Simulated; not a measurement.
# Charge state 0 of Br_O in SrO (Fm-3m), part 2 of 2

Wanted: the geometry of Br_O at charge 0 in SrO (Fm-3m), and the states that it brings. We take a cell of 54 host atoms with 1 O taken out and 1 Br put in.

Plane-wave PAW DFT, r2SCAN; relaxation and single points of a defect supercell.

So far: The starting structure; Relaxing the atoms, r2SCAN.

## (3) Levels and charges at this geometry

Level of this step: plane-wave PAW DFT, r2SCAN; single point of a neutral defect supercell on the structure relaxed with r2SCAN; PAW set soft_1.

Defect states can disperse in a cell of this size, so the energy is taken again at a 2×2×2 shifted mesh, on the relaxed structure. This run also reports how far each state near the gap is spread, and the spin density at the nuclei.

The sampling is now a 2×2×2 shifted mesh.

The input, q0_M1.point/input.yaml:

```yaml
crystal:
  checkpoint: "../q0_M1.relax.run"
  host: checkpoint
basis:
  ecutwfc: 500
  xc_grid: 2
hamiltonian:
  xc: r2scan
  pseudopotentials: { kind: paw, paw: { folder: soft_1 } }
kpoints:
  mp_grid: { grid: [2, 2, 2], shift: [0.5, 0.5, 0.5] }
magnetization:
  spin_polarized: true
  initial_magnetization: 1
  spin_locking: { lock_magnetization: hard }
scf:
  occupations: { method: fermi_dirac, width: 0.01 }
  max_iter: 80
output:
  forces: true
  eigenvalues: true
  charged_corrections:
    epsilon: 3.86
    static_epsilon: 21.43
    defect_position: [0.666667, 0.666667, 0.333333]
  eigenstates: { localisation: true }
  populations: true
  efg: {}
checkpoint:
  read: "../q0_M1.relax.run"
  write: "../q0_M1.point.run"
  compress: false
  write_wavefunctions: false
  write_every: 100000
```

Run with:

```
$ dft run input.yaml --threads 4 --pin off --max-ram 15073MiB --backend cpu --events-out ev --progress --plain --runs-dir out
```

Numbers of over 12 decimals in the logs are rounded to 6 here.

The program printed:

```text
[...]
crystal.checkpoint: the structure is that of <dir>, a `relax` run, at its step 19: its result, under r2scan at a charge of 0 e; 54 atoms read, 0 with a starting moment; crystal.structure_sha256 for this input is
Sr: output.efg is read without spin–orbit coupling, which moves field gradients at and beside such atoms by some per cent and up to a factor of two; PAW files take it under magnetization.noncollinear and magnetization.spin_orbit
[...]
Crystal: 54 atoms, lattice volume = 927.516 Å³
Basis set: ecut = 500 eV, 23505 PW (Γ), exchange–correlation on 160×160×160 points (8 copies of the dense FFT grid, shifted against one another)
Bands: 271, of which v1, the nominal top of the filled ones, is band 217 counted from 1 (216 counted from 0)
Symmetry: 1 space group operations
[...]
k-points: 4 of 8 (time reversal used)
[...]
Stability of the state it starts from, as read at its close in the collinear treatment: not read, because the mixer in use, unlike msr1, does not test its closes by its own steps (another_mixer); its run was given moments
Starting moments: Σ|m| = 1 μB on 54 of 54 sites; this step starts from the density that it was given
[...]
SCF iter  10: F=-113652.721179 eV  HF=-113652.721179 eV  |F-HF|=2.47e-9  |Δ(HF+E_count)|=   2.77e-8  Δρ=6.86e-7 (↑6.82e-7 ↓6.86e-7)  dr2=7.49e-9  dr2_τ=2.33e-10  dr2_m=4.35e-11  M=1.000 μB ∫|m|=1.134 μB  ethr=9.37e-12  ⟨swp⟩=4.0  Hψ=6357  notcnv=0
SCF 1 converged in 10 iterations: F = -113652.721179 eV  dr2 = 7.49e-9
[...]
this state was not tested for a lower state beside it, because the mixer in use, unlike msr1, does not test its closes by its own steps (another_mixer; see scf.mixing.algorithm and scf.lower_state_search)
SCF converged after 10 iterations
Magnetization: 1.0000 μB (217.0000 up, 216.0000 down)
Absolute magnetization: 1.1279 μB (∫|ρ↑−ρ↓|, with the PAW one-centre terms)
[...]
Per-site moments (μB) at R_I (Å): [(0.00962795, 1.059525), (-0.00128434, 0.981141), (0.00963484, 1.060166), [... 51 left out ...]
Free energy (F): -113652.721179 eV
[...]
Internal energy: -113652.719272 eV  (E = F + TS)
E sigma→0 (E₀):  -113652.720226 eV
Entropy (-TS):   -0.001907 eV (-0.035 meV/atom)
Fermi energy:    11.741981 (↑ 11.832752, ↓ 9.652508) eV
[...]
--- Forces (eV/Å), atoms counted from 1 ---
  atom   1  Sr    -0.07521153     0.02536461     0.02526859
  atom   2  O      0.04133593    -0.03572393    -0.02010559
  [... 7 atoms left out ...]
  atom  10  O     -0.01274768     0.02047343    -0.00360252
  [... 5 atoms left out ...]
  atom  16  O     -0.02630506     0.04996159    -0.02142475
  [... 10 atoms left out ...]
  atom  27  Sr    -0.06234050     0.02662690     0.04382308
  [... 3 atoms left out ...]
  atom  31  Sr     0.03211305     0.03943561    -0.06782891
  [... 1 atom left out ...]
  atom  33  Sr    -0.03448258    -0.03383812     0.06178696
  [... 2 atoms left out ...]
  atom  36  O      0.01332903     0.00372250    -0.01834445
  [... 6 atoms left out ...]
  atom  43  Sr     0.03590828    -0.06404771     0.03408416
  [... 1 atom left out ...]
  atom  45  Sr     0.05898893    -0.03722629    -0.02650744
  [... 3 atoms left out ...]
  atom  49  Sr    -0.03057377     0.06885588    -0.04347298
  [... 2 atoms left out ...]
  atom  52  Br    -0.00132687    -0.00060274     0.00108979
  [... 2 atoms left out ...]
  max |Σ_I F_I| component: 4.32e-3 eV/Å
--- PAW observables at the nuclei: V_zz in 10²¹ V/m², potentials from the cell's mean, atoms counted from 1 ---
  [... 18 lines on atoms farther from the defect left out ...]
  atom  10  O  V_zz =    -0.222586   η = 0.5025   by run symmetry: allowed
            electrostatic potential = -626.154675 V   contact ρ = 2155.774564 e/Å³   contact ρ_s (e/Å³): all electrons -0.007896, valence -0.013133
  [... 10 lines on atoms farther from the defect left out ...]
  atom  16  O  V_zz =    -0.284551   η = 0.6801   by run symmetry: allowed
[...]
atom  27  Sr V_zz =    -1.739897   η = 0.1689   by run symmetry: allowed
[...]
atom  31  Sr V_zz =    -1.733956   η = 0.2262   by run symmetry: allowed
[...]
atom  33  Sr V_zz =    -1.707546   η = 0.2019   by run symmetry: allowed
[...]
atom  36  O  V_zz =    -0.228730   η = 0.5082   by run symmetry: allowed
[...]
atom  43  Sr V_zz =    -1.699870   η = 0.2408   by run symmetry: allowed
[...]
atom  45  Sr V_zz =    -1.730326   η = 0.1821   by run symmetry: allowed
[...]
atom  49  Sr V_zz =    -1.716373   η = 0.2445   by run symmetry: allowed
[...]
atom  52  Br V_zz =    -0.121715   η = 0.3014   by run symmetry: allowed
[...]
--- Band table (eV; the first three rows and the last of 8) ---
[...]
[... further k-points left out ...]
--- Löwdin populations: 54 sites ---
  site symbol       q [e]    m [muB]
     0     Sr      8.3295     0.0010
     1      O      7.3819    -0.0019
  [... 7 atoms left out ...]
     9      O      7.3734    -0.0021
  [... 5 atoms left out ...]
    15      O      7.3715    -0.0018
  [... 10 atoms left out ...]
    26     Sr      8.3295     0.0010
  [... 3 atoms left out ...]
    30     Sr      8.3295     0.0010
  [... 1 atom left out ...]
    32     Sr      8.3295     0.0010
  [... 2 atoms left out ...]
    35      O      7.3734    -0.0021
  [... 6 atoms left out ...]
    42     Sr      8.3295     0.0010
  [... 1 atom left out ...]
    44     Sr      8.3295     0.0010
  [... 3 atoms left out ...]
    48     Sr      8.3295     0.0010
  [... 2 atoms left out ...]
    51     Br      7.6247    -0.0015
  [... 2 atoms left out ...]
  spilling = 0.020168 (of n_electrons = 433.000000)
```

The job ended after 4.7 min (4 threads of Arm Neoverse V2, shared host; peak memory 6.4 GiB).

Reading the cycles: dr2 is the Hartree energy of the density residual (eV), the measure of convergence; HF is the Harris–Foulkes estimate of the energy, which meets the free energy F at convergence.

Under r2SCAN at a 2×2×2 shifted mesh the largest force component on this structure is 0.08 eV/Å.

States next to the filling edge at the first k-point, on the run's own zero (eigenstates.tsv). The participation number counts the atoms that a state is spread over, of 54; bands count from 0.

```tsv
spin	band	energy (eV)	occupation	participation	largest share on	share
down	210	7.543	1.00	20.8	O32	0.07
down	211	7.556	1.00	19.1	O18	0.08
down	212	7.562	1.00	21.3	O6	0.10
down	213	7.564	1.00	21.5	O6	0.09
down	214	7.638	1.00	20.2	O18	0.07
down	215	7.638	1.00	20.2	O6	0.07
down	216	11.866	0.00	48.4	Sr27	0.03
down	217	11.893	0.00	48.8	Sr27	0.03
down	218	11.976	0.00	46.3	Br52	0.05
down	219	12.330	0.00	47.4	Br52	0.03
down	220	12.346	0.00	47.6	Br52	0.03
up	211	7.556	1.00	19.1	O18	0.08
up	212	7.562	1.00	21.3	O6	0.10
up	213	7.565	1.00	21.6	O6	0.09
up	214	7.639	1.00	20.2	O18	0.07
up	215	7.639	1.00	20.2	O6	0.07
up	216	11.813	0.87	48.4	Sr27	0.03
up	217	11.852	0.13	48.8	Sr27	0.03
up	218	11.936	0.00	46.1	Br52	0.05
up	219	12.277	0.00	47.3	Br52	0.03
up	220	12.304	0.00	47.5	Br52	0.03
up	221	12.534	0.00	47.3	Sr19	0.03
```

Löwdin populations of the atoms near the centre, and their excess over far atoms of the same element, which can also hold differences between inequivalent host sites (the log counts sites from 0):

```tsv
atom	distance from the centre (Å)	electrons	excess
Br52	0.01	7.625	-
Sr43	2.83	8.329	0.001
Sr45	2.83	8.330	0.001
Sr27	2.83	8.329	0.001
Sr49	2.84	8.329	0.001
Sr33	2.84	8.329	0.001
Sr31	2.84	8.330	0.001
O10	3.64	7.373	-0.003
```

The atoms' spheres hold 0.23 of the 1 μB, none over 0.02 μB.

Contact couplings A = (2/3) μ0 ge μB gN μN ρs / (2S h), for each element's most abundant magnetic isotope:

```tsv
atom	isotope	distance from the centre (Å)	contact spin density (e/Å³)	A (MHz)
Br52	79Br	0.01	-0.160	-26.6
Sr27	87Sr	2.83	-0.0837	2.4
Sr49	87Sr	2.84	-0.0837	2.4
Sr31	87Sr	2.84	-0.0836	2.4
Sr45	87Sr	2.83	-0.0836	2.4
Sr33	87Sr	2.84	-0.0835	2.4
Sr43	87Sr	2.83	-0.0835	2.4
Sr37	87Sr	5.76	-0.0763	2.2
Sr9	87Sr	5.76	-0.0762	2.2
Sr35	87Sr	5.77	-0.0762	2.2
```

From the caveats of place-levels on the r2SCAN run of this state at a 2×2×2 shifted mesh, each cut to its opening words:

- charge 0 (1 μB): a band-filling correction moves a carrier to the host's band edge, which changes its energy by -0.028 eV
- charge 0 (1 μB): its alignment with the host at atomic sites is doubtful: the cell is too small to show whether the defect's potential has decayed: take a larger one
- charge 0 (1 μB): its moments are held at its close (magnetization.spin_locking), by a field of 0.081 eV a Bohr magneton, and its energy and levels are of the state that this [...]
- charge 0 (1 μB): flagged: stability check not made

## (4) What came out

| Item | Value |
| --- | --- |
| charge | 0 |
| total moment | 1.00 μB, locked in the input |
| energy gained in the first finished relaxation of this state as set up | 3.42 eV, from the randomly displaced start |
| largest displacement from the ideal sites | 0.25 Å |
| neighbours of Br52 | Sr 2.83, Sr 2.83, Sr 2.83, Sr 2.83, Sr 2.83, Sr 2.83 Å |
| move of Br52 off its site | 0.00 Å |
| states at the filling edge | filled in part |

In words: At charge 0 the cell relaxes by 3.42 eV from its start (a figure that depends in part on that start) in its first finished relaxation; after the last one (r2SCAN) atoms stand up to 0.25 Å from the ideal sites. place-levels (r2SCAN) holds charge 0 at 1 μB, and puts (+1/0) at 3.84 eV (with band filling) and (0/−1) at 3.86 eV (with band filling) above the valence top, with a gap of 3.80 eV. The energy fell by 3.419 eV from the randomly displaced start; against the sites as typed, Sr49 ends farthest off, by 0.25 Å, once the mean shift is taken out. Under r2SCAN at a 2×2×2 shifted mesh, some levels at the filling edge are filled in part, under a smearing of 0.01 eV. Under r2SCAN at a 2×2×2 shifted mesh, the place-levels run that reads this state adds a band-filling term of -0.03 eV, which it does where it finds carriers beyond a band edge of the host. Under r2SCAN the spin or a carrier reads as spread out; as far as it is, those hyperfine couplings shrink as the cell grows and aren't those of a centre alone. Limits: r2SCAN makes the gap too small and tends to spread out bound carriers.

[Logs are printed without paths, hosts, clocks, repeated set-up lines and the standing remarks that a program may print on its own settings, such as how far it seeks lower states.]

[Hosts, paths, dates, database ids (printed as entryN), source tags and the programs' standing remarks are cut or masked in the printed files.]

[A defect's name tells the site on which it was built; relaxed atoms can leave that site.]

[For some hosts the program warned that the k-mesh of the response run may be too coarse for force constants and the static dielectric constant; such warnings are not shown here.]
